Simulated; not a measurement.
# Cost against accuracy in the optics of RbS3Br (model structure), part 2 of 2

How far do the settings move the optical read-outs of RbS3Br (model structure)? The cell was made here by substitution or stacking, whether or not such a phase is known. It was built so: All Cl replaced by Br and O replaced by S in the R3m structure of RbClO3. The cell given below was relaxed beforehand with the program.

DFT, PBE, plane-wave PAW, default files, scalar-relativistic, independent-particle optical response without local fields.

So far. Step 3 (Volume, -4 %): ε∞ goes from 4.67 to 4.72, the least direct gap goes from 1.68 to 1.75 eV, the onset goes from 1.69 to 1.77 eV and the main peak goes from 5.60 to 5.79 eV, at about the same cost. Step 4 (Norm-conserving files): ε∞ goes from 4.67 to 4.69, the least direct gap goes from 1.68 to 1.66 eV, the onset goes from 1.69 to 1.68 eV and the main peak stays at 5.60 eV, at 1.6 times the base run's time.

## (6) Cutoff, 300 eV (continued)

The runs together, line E ∥ x or y. Im ε, E ∥ x or y against photon energy; read off at these points:

| photon energy (eV) | base run | cutoff, 300 eV |
| --- | --- | --- |
| 1.0 | 0 | 0 |
| 2.0 | 1.27 | 1.27 |
| 3.0 | 3.29 | 3.36 |
| 3.4 | 11.5 | 11.5 |
| 3.8 | 10.5 | 10.5 |
| 4.0 | 3.15 | 3.19 |
| 5.0 | 0.0339 | 0.0325 |
| 5.6 | 14.7 | 14.7 |
| 6.0 | 1.20 | 1.17 |
| 6.6 | 6.57 | 6.58 |
| 7.0 | 5.10 | 5.09 |
| 7.8 | 8.76 | 8.81 |
| 8.0 | 3.22 | 3.25 |
| 9.0 | 2.06 | 2.03 |
| 10.0 | 1.51 | 1.50 |
| 11.0 | 1.65 | 1.66 |
| 12.0 | 0.944 | 0.937 |
| 13.0 | 1.01 | 1.02 |
| 14.0 | 0.839 | 0.848 |
| 15.0 | 0.560 | 0.563 |
| 16.0 | 0.788 | 0.781 |
| 17.0 | 1.37 | 1.41 |
| 18.0 | 0.816 | 0.829 |
| 19.0 | 0.445 | 0.437 |
| 20.0 | 0.356 | 0.361 |
| 21.0 | 0.273 | 0.270 |
| 22.0 | 0.319 | 0.319 |
| 23.0 | 0.262 | 0.261 |
| 24.0 | 0.207 | 0.204 |
| 25.0 | 0.127 | - |

ε∞ stays at 4.67, the least direct gap stays at 1.68 eV, the onset stays at 1.69 eV and the main peak stays at 5.60 eV, in 75 % of the base run's time.

## (7) Sum at the mesh points, 5×5×5

Without k·p interpolation the sum runs over the mesh points alone, as most programs do it; it is cheaper and noisier.

Contents of input.yaml:

```yaml
crystal:
  lattice:
    - [3.7872179866, 2.186551324, 3.5377950238]
    - [-3.7872179866, 2.186551324, 3.5377950238]
    - [0.0, -4.3731026481, 3.5377950238]
  atoms:
    - { symbol: Rb, position: [0.0515165378, 0.0515165378, 0.0515165378] }
    - { symbol: Br, position: [0.3671061139, 0.3671061139, 0.3671061139] }
    - { symbol: S, position: [-0.0651683088, 0.6538228286, 0.6538228286] }
    - { symbol: S, position: [0.6538228286, 0.6538228286, -0.0651683088] }
    - { symbol: S, position: [0.6538228286, -0.0651683088, 0.6538228286] }
kpoints:
  mp_grid: { grid: [4, 4, 4] }
scf:
  occupations: { method: fixed }
hamiltonian:
  xc: pbe
  pseudopotentials: { kind: paw }
output:
  optics:
    e_range: [0, 30]
    de: 0.05
    sigma: 0.1
    nscf_kmesh: { grid: [5, 5, 5] }
    kdotp_interpolation: "off"
    bands: auto
```

Command:

```sh
> dft run input.yaml --threads 2 --pin off --max-ram 5120MiB --backend cpu --events-out ev --progress --plain --runs-dir out
```

Numbers of over 12 decimals in the logs are rounded to 6 here.

The log of the run:

```text
[...]
Crystal: 5 atoms, lattice volume = 175.778 Å³
Basis set: ecut = 420 eV, 3431 PW (Γ)
Bands: 22, of which v1, the nominal top of the filled ones, is band 17 counted from 1 (16 counted from 0)
[...]
k-points: 13 of 64 (time reversal used)
[...]
SCF 1 converged in 10 iterations: F = -8758.248836 eV  dr2 = 9.79e-13
[...]
SCF converged after 10 iterations
Free energy (F): -8758.248836 eV
[...]
Fermi energy:    1.871558 eV
[...]
(head of the table of spectra)
# eps_inf(xx yy zz) = 5.523052 5.523052 2.972603
# eps_inf_bands = all
# eps_inf_summed_bands(xx yy zz) = 5.516177 5.516177 2.963862
# eps_inf_completed(xx yy zz) = 5.523052 5.523052 2.972603
# k_sum = mesh_points (output.optics.kdotp_interpolation: off)
# eps_inf_relative_error = 0.0002
# f_sum_n_eff(xx yy zz) = 29.916174 29.916174 29.407543 of n_electrons = 34.000000
# f_sum_n_eff_momentum_only(xx yy zz) = 36.174278 36.174278 35.584525
# n_bands = 89
# n_bands_set_by = photon_energy
# valid_up_to_ev = 28.073485
# evaluated_top_ev = 55.350000
# all_electron_strengths = true
# band_completion = completed
# lanczos_steps = 8
# wanted_up_to_ev = 22.550000
```

Wall time 37 s (2 threads of Arm Neoverse V1, shared host); peak memory 0.52 GiB.

This step gave:

```
electronic dielectric constant ε∞, mean over x, y and z (by symmetry where fewer were run) : 4.673
centre of weight of the strongest loss peak in the window                                  : 20.20 eV
least direct gap on the mesh                                                               : 1.679 eV
spectra valid up to                                                                        : 28.07 eV
```

The sum runs over mesh points 0.23 Å⁻¹ apart with no interpolation, so peaks are partly noise of the mesh and static values carry its error.

The Im ε, E ∥ x or y has structure finer than the step of the table below, so its rows give means over 1 eV, whole bins alone (the curve runs from 0 to 25.3 eV). Peaks (eV: height): base run 3.4: 11.5, 5.6: 14.7, 6.6: 6.57, 7.8: 8.79, 8.3: 5.82, 9.3: 3.56; sum at the mesh points, 5×5×5 3.5: 11.3, 5.6: 14.6, 6.5: 6.72, 7.8: 8.97, 8.3: 5.93, 9.3: 3.76.

The runs together, line E ∥ x or y. Table of Im ε, E ∥ x or y by photon energy; means over each step:

| photon energy (eV) | base run | sum at the mesh points, 5×5×5 |
| --- | --- | --- |
| 1 | 1.1e-4 | 1.1e-4 |
| 2 | 1.21 | 1.20 |
| 3 | 5.42 | 5.40 |
| 4 | 5.01 | 5.04 |
| 5 | 1.04 | 1.04 |
| 6 | 4.94 | 4.93 |
| 7 | 4.13 | 4.14 |
| 8 | 4.90 | 4.92 |
| 9 | 2.42 | 2.41 |
| 10 | 2.00 | 1.99 |
| 11 | 1.63 | 1.61 |
| 12 | 1.12 | 1.14 |
| 13 | 1.18 | 1.18 |
| 14 | 0.769 | 0.765 |
| 15 | 0.605 | 0.619 |
| 16 | 0.886 | 0.875 |
| 17 | 1.28 | 1.28 |
| 18 | 1.12 | 1.12 |
| 19 | 0.675 | 0.684 |
| 20 | 0.398 | 0.392 |
| 21 | 0.277 | 0.271 |
| 22 | 0.276 | 0.278 |
| 23 | 0.254 | 0.254 |
| 24 | 0.194 | 0.197 |

ε∞ stays at 4.67, the least direct gap stays at 1.68 eV and the centre of weight of the strongest loss peak stays at 20.2 eV, in 43 % of the base run's time.

## (8) The ladder

Missteps, static runs and runs along another axis are left out of this table.

Times are for 2 threads of Arm Neoverse V1, shared host. The series side by side:

| no. | run | least direct gap on the mesh (eV) | electronic dielectric constant ε∞, mean over x, y and z (by symmetry where fewer were run) | centre of weight of the strongest loss peak in the window (eV) | time | memory (GiB) |
| --- | --- | --- | --- | --- | --- | --- |
| 1 | spectrum | 1.679 | 4.673 | 20.19 | 86 s | 0.99 |
| 2 | volume, -4 % | 1.754 | 4.717 | 20.47 | 71 s | 0.92 |
| 3 | norm-conserving files | 1.663 | 4.687 | 20.25 | 2.3 min | 1.3 |
| 4 | cutoff, 300 eV | 1.680 | 4.670 | 20.18 | 64 s | 0.89 |
| 5 | sum at the mesh points, 5×5×5 (k not converged) | 1.679 | 4.673 | 20.20 | 37 s | 0.52 |

## (9) Summary of results

- electronic dielectric constant ε∞, mean over x, y and z (by symmetry where fewer were run) (independent particles): 4.67
- absorption onset, first axis (α over 10⁴ cm⁻¹, or the direct gap if that lies higher): 1.69 eV
- main peak of Im epsilon, first axis: 5.60 eV
- centre of weight of the strongest loss peak in the window, first axis: 20.2 eV
- photocurrent from vertical transitions in a film 500 nm thick on a perfect mirror (two passes), AM1.5G, no front reflection, all carriers collected: 21.5 mA/cm²

What this shows: ε∞ changes by under 1 % in “volume, -4 %”, “norm-conserving files”, “cutoff, 300 eV” and “sum at the mesh points, 5×5×5”. Absorption passes 10⁴ cm⁻¹ from the direct gap on, 1.68 eV, inside the visible range. Across the runs of step 8 the least direct gap on the mesh runs from 1.66 eV (norm-conserving files) to 1.75 eV (volume, -4 %), while the wall time spans a factor of 3.8. Excitons and phonon-assisted transitions are missing, and so are local fields; PBE gaps are as a rule too small, which pulls the onset down and ε∞ up. In the base run ε includes the program's bounded estimate of what the bands above those summed add.

[Logs are printed without paths, hosts, clocks, repeated set-up lines and the standing remarks that a program may print on its own settings, such as how far it seeks lower states.]

[Hosts, paths, dates, database ids (printed as entryN), source tags and the programs' standing remarks are cut or masked in the printed files.]
